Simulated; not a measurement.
# Bands, cutoff and cost in G0W0 for Cs2AgBiBr6 (Fm-3m), part 2 of 2

Aim: see how the G0W0 gap of Cs2AgBiBr6 (Fm-3m) on PBE moves with empty bands and screening cutoff, and what each rung costs.

G0W0 on PBE, plane waves, PAW; PAW set soft_1. Known limits of the many-body steps: not at the basis limit; d shell near the gap, gap tends to lie low; no spin-orbit coupling; coarse k mesh.

So far. Step 4 (993 empty bands, screening to 110 eV): Against the run with 2×2×2 mesh, 461 empty bands, screening to 66 eV, PAW set soft_1 files, the gap moves by +0.06 eV.

In doubt: one-shot GW on d or f shells is unsure (steps 2, 3, 4, 5, 6), so the values of those runs are not to be relied on.

**5. Changing the frequency model: 2×2×2 mesh, 993 empty bands, screening to 110 eV, plasmon pole, PAW set soft_1 files**

A plasmon pole stands in for the full frequency dependence of the screening; this run shows what that costs in accuracy.

input.yaml reads:

```yaml
crystal:
  lattice:
    - [0.0, 5.744148, 5.744148]
    - [5.744148, 0.0, 5.744148]
    - [5.744148, 5.744148, 0.0]
  atoms:
    - { symbol: Cs, position: [0.75, 0.75, 0.75] }
    - { symbol: Cs, position: [0.25, 0.25, 0.25] }
    - { symbol: Ag, position: [0.5, 0.5, 0.5] }
    - { symbol: Bi, position: [0.0, 0.0, 0.0] }
    - { symbol: Br, position: [0.749194, 0.250806, 0.250806] }
    - { symbol: Br, position: [0.250806, 0.250806, 0.749194] }
    - { symbol: Br, position: [0.250806, 0.749194, 0.749194] }
    - { symbol: Br, position: [0.250806, 0.749194, 0.250806] }
    - { symbol: Br, position: [0.749194, 0.250806, 0.749194] }
    - { symbol: Br, position: [0.749194, 0.749194, 0.250806] }
kpoints:
  mp_grid: { grid: [2, 2, 2] }
hamiltonian:
  xc: pbe
  pseudopotentials: { kind: paw, paw: { folder: soft_1 } }
scf:
  occupations: { method: fixed }
gw:
  n_empty_bands: 993
  ecut_chi: 110.0
  qp_bands: [v3, c3]
  qp_kpoints: band_edges
  screening: { model: godby_needs }
```

The run is started by

```bash
$ dft run input.yaml --threads 3 --pin off --max-ram 92160MiB --backend cuda --events-out ev --progress --plain --runs-dir out --devices 1 --max-vram 13GiB
```

Numbers of over 12 decimals in the logs are rounded to 6 here.

The log of the run:

```text
GPUs: using 1 of 1 available (devices: 1).
[...]
GPU FFT provider: cuFFT
GPU libraries: cuBLAS 13.8.2, cuFFT 12.4.0, cuSOLVER 12.3.4
Crystal: 10 atoms, lattice volume = 379.059 Å³
Basis set: ecut = 420 eV, 7391 PW (Γ)
Bands: 57, of which v1, the nominal top of the filled ones, is band 47 counted from 1 (46 counted from 0)
Symmetry: 48 space group operations
[...]
k-points: 3 of 8
[...]
1    46      2.5426   -22.4643     3.1171   -18.4236  0.7679     1.6090     1.6190  root
[...]
2    47      3.5903   -24.2256     2.5130   -21.1345  0.7736     3.0094     3.0122  root
     2    48      6.3527   -10.3402    -3.4329   -14.2409  0.7981     6.8258     6.8204  root
     2    49      6.3527   -10.3402    -3.4329   -14.2409  0.7981     6.8258     6.8204  root
     2    50      6.6682   -10.8326    -3.5094   -14.8577  0.7850     7.1855     7.1839  root
[key lines of the parts left out:]
SCF converged after 9 iterations
Free energy (F): -48042.114648 eV
Fermi energy:    3.590328 eV
```

It took 14 s on 1 × NVIDIA H100 80GB HBM3 (shared by 6 runs) with 3 threads of AMD EPYC 7R13 (Zen 3), shared host; peak memory 2.6 GiB.

This step gave:

```yaml
bands_summed: 1040
plasmon_pole_fit_frequency: 18.49 eV
rpa_eps_infinity_on_this_mesh_eigenvalues: 5.520, 5.520, 5.520
plane_waves_in_the_screening_matrix: 965
g0w0_gap_on_the_mesh: 2.283 eV
k_of_the_valence_top: 0, -0.5, -0.5
k_of_the_conduction_bottom: 0, 0, -0.5
starting_gap_on_the_mesh: 1.313 eV
least_direct_g0w0_gap_on_the_computed_points: 3.676 eV
```

Against the run with 2×2×2 mesh, 993 empty bands, screening to 110 eV, PAW set soft_1 files, the gap moves by −0.03 eV.

**6. Changing the files and raising the bands: 2×2×2 mesh, 1471 empty bands, screening to 143 eV, hard PAW files**

Other atomic data (hard PAW) test the pseudisation: the cutoff goes from 420 to 680 eV and the valence electrons from 94 to 162, which opens shells that were frozen. Bands and screening cutoff change too, so the step is no clean test of the files.

This step: G0W0 on PBE, plane waves, PAW.

Edit input.yaml of step 5 so:

```diff
@@ -20,3 +20,3 @@
   xc: pbe
-  pseudopotentials: { kind: paw, paw: { folder: soft_1 } }
+  pseudopotentials: { kind: paw, source: dft }
 scf:
@@ -24,6 +24,6 @@
 gw:
-  n_empty_bands: 993
-  ecut_chi: 110.0
+  n_empty_bands: 1471
+  ecut_chi: 143.0
   qp_bands: [v3, c3]
   qp_kpoints: band_edges
-  screening: { model: godby_needs }
+  screening: { model: contour_deformation }
```

The log of the run:

```text
GPUs: using 1 of 1 available (devices: 1).
[...]
GPU FFT provider: cuFFT
GPU libraries: cuBLAS 13.8.2, cuFFT 12.4.0, cuSOLVER 12.3.4
Crystal: 10 atoms, lattice volume = 379.059 Å³
Basis set: ecut = 680 eV, 15353 PW (Γ)
Bands: 98, of which v1, the nominal top of the filled ones, is band 81 counted from 1 (80 counted from 0)
Symmetry: 48 space group operations
[...]
k-points: 3 of 8
[...]
1    80      3.8521   -22.4476     2.9842   -18.4071  0.7283     2.7599     2.7958  root
[...]
2    81      4.8991   -24.2043     2.2891   -21.1155  0.7461     4.0839     4.0994  root
     2    82      7.6650   -10.3288    -3.6201   -14.2339  0.7600     7.9521     7.9501  root
     2    83      7.6650   -10.3288    -3.6201   -14.2339  0.7600     7.9521     7.9501  root
     2    84      7.9805   -10.8217    -3.7198   -14.8509  0.7514     8.2926     8.2899  root
[key lines of the parts left out:]
SCF converged after 10 iterations
Free energy (F): -71904.156503 eV
Fermi energy:    4.899054 eV
```

Elapsed: 24 s, on 1 × NVIDIA H100 80GB HBM3 (shared by 6 runs) with 3 threads; peak memory 4 GiB.

This step gave:

```yaml
bands_summed: 1552
rpa_eps_infinity_on_this_mesh_eigenvalues: 5.507, 5.507, 5.507
plane_waves_in_the_screening_matrix: 1459
g0w0_gap_on_the_mesh: 2.354 eV
k_of_the_valence_top: 0, -0.5, -0.5
k_of_the_conduction_bottom: 0, 0, -0.5
starting_gap_on_the_mesh: 1.317 eV
least_direct_g0w0_gap_on_the_computed_points: 3.657 eV
```

Against the run with 2×2×2 mesh, 993 empty bands, screening to 110 eV, PAW set soft_1 files, the gap moves by +0.04 eV.

**7. Side by side**

Times are wall times on 1 × NVIDIA H100 80GB HBM3 (shared by 6 runs) with 3 threads of AMD EPYC 7R13 (Zen 3), shared host, good to a factor of about two.

```tsv
mesh	files	frequency	bands summed	cutoff (eV)	start (eV)	G0W0 (eV)	time	host memory (GiB)
2×2×2	PAW set soft_1	contour deformation	210	33	1.313	2.397	8.8 s	1.3
2×2×2	PAW set soft_1	contour deformation	508	66	1.313	2.248	10 s	1.6
2×2×2	PAW set soft_1	contour deformation	1040	110	1.313	2.309	20 s	2.1
2×2×2	PAW set soft_1	plasmon pole	1040	110	1.313	2.283	14 s	2.6
2×2×2	hard PAW	contour deformation	1552	143	1.317	2.354	24 s	4.0
```

How the two edges are built up, in eV (the quasiparticle level is the starting level plus Σx plus Σc less Vxc):

```tsv
run	edge	start	Σx	Σc	Vxc	Z	QP
210 bands	valence top	3.59	-24.23	2.89	-21.13	0.76	3.39
210 bands	conduction bottom	4.90	-9.58	-2.90	-13.36	0.78	5.79
508 bands	valence top	3.59	-24.23	2.68	-21.13	0.75	3.18
508 bands	conduction bottom	4.90	-9.58	-3.26	-13.36	0.78	5.43
1040 bands	valence top	3.59	-24.23	2.43	-21.13	0.75	2.93
1040 bands	conduction bottom	4.90	-9.58	-3.45	-13.36	0.78	5.24
```

**8. Outcome**

```json
{"210 bands, 33 eV": "2.397 eV", "508 bands, 66 eV": "2.248 eV", "1040 bands, 110 eV": "2.309 eV", "mesh and start": "2×2×2, PBE"}
```

In words: From 210 to 1040 bands the gap moves by −0.09 eV while the time grows 2.3-fold. Σc changes by −0.47 eV at the valence top and −0.55 eV at the conduction bottom, so the levels themselves move more than the gap between them. The gap turns back along the series, so no limit is drawn from it. The plasmon-pole model gives −0.03 eV against contour deformation, 3 % of the correction (the least direct gap moves by +0.05 eV). With hard PAW files and 1552 bands the gap is 2.35 eV. The 2×2×2 mesh is coarse for this cell (its supercell is 16 Å along the shortest edge). The RPA ε∞ on it, from the PBE start, is 5.52; such meshes misread the long-range screening, most where the gap is narrow. Where an edge is built on 6p states of lead, bismuth or thallium, scalar-relativistic gaps usually stand too wide, by a few tenths to over one eV. A d shell, filled or nearly so, lies near the gap. One-shot GW converges very slowly in bands there, not always from below, and on a semilocal start the gap tends to come out low; starts rich in exact exchange can overshoot instead. The many-body steps are scalar-relativistic: spin-orbit coupling is not in them.

[Paths, hosts, dates, memory and timing lines, banners, echoed tables and standing remarks are left out of the program output.]

[Logs are printed without paths, hosts, clocks, repeated set-up lines and the standing remarks that a program may print on its own settings, such as how far it seeks lower states.]

[Runs of the session that timed out or met a known fault of the program may be left out.]

[Cells called generated may have been cut or substituted from an entry of the Crystallography Open Database or the Materials Project.]

[Hosts, paths, dates, database ids (printed as entryN), source tags and the programs' standing remarks are cut or masked in the printed files.]
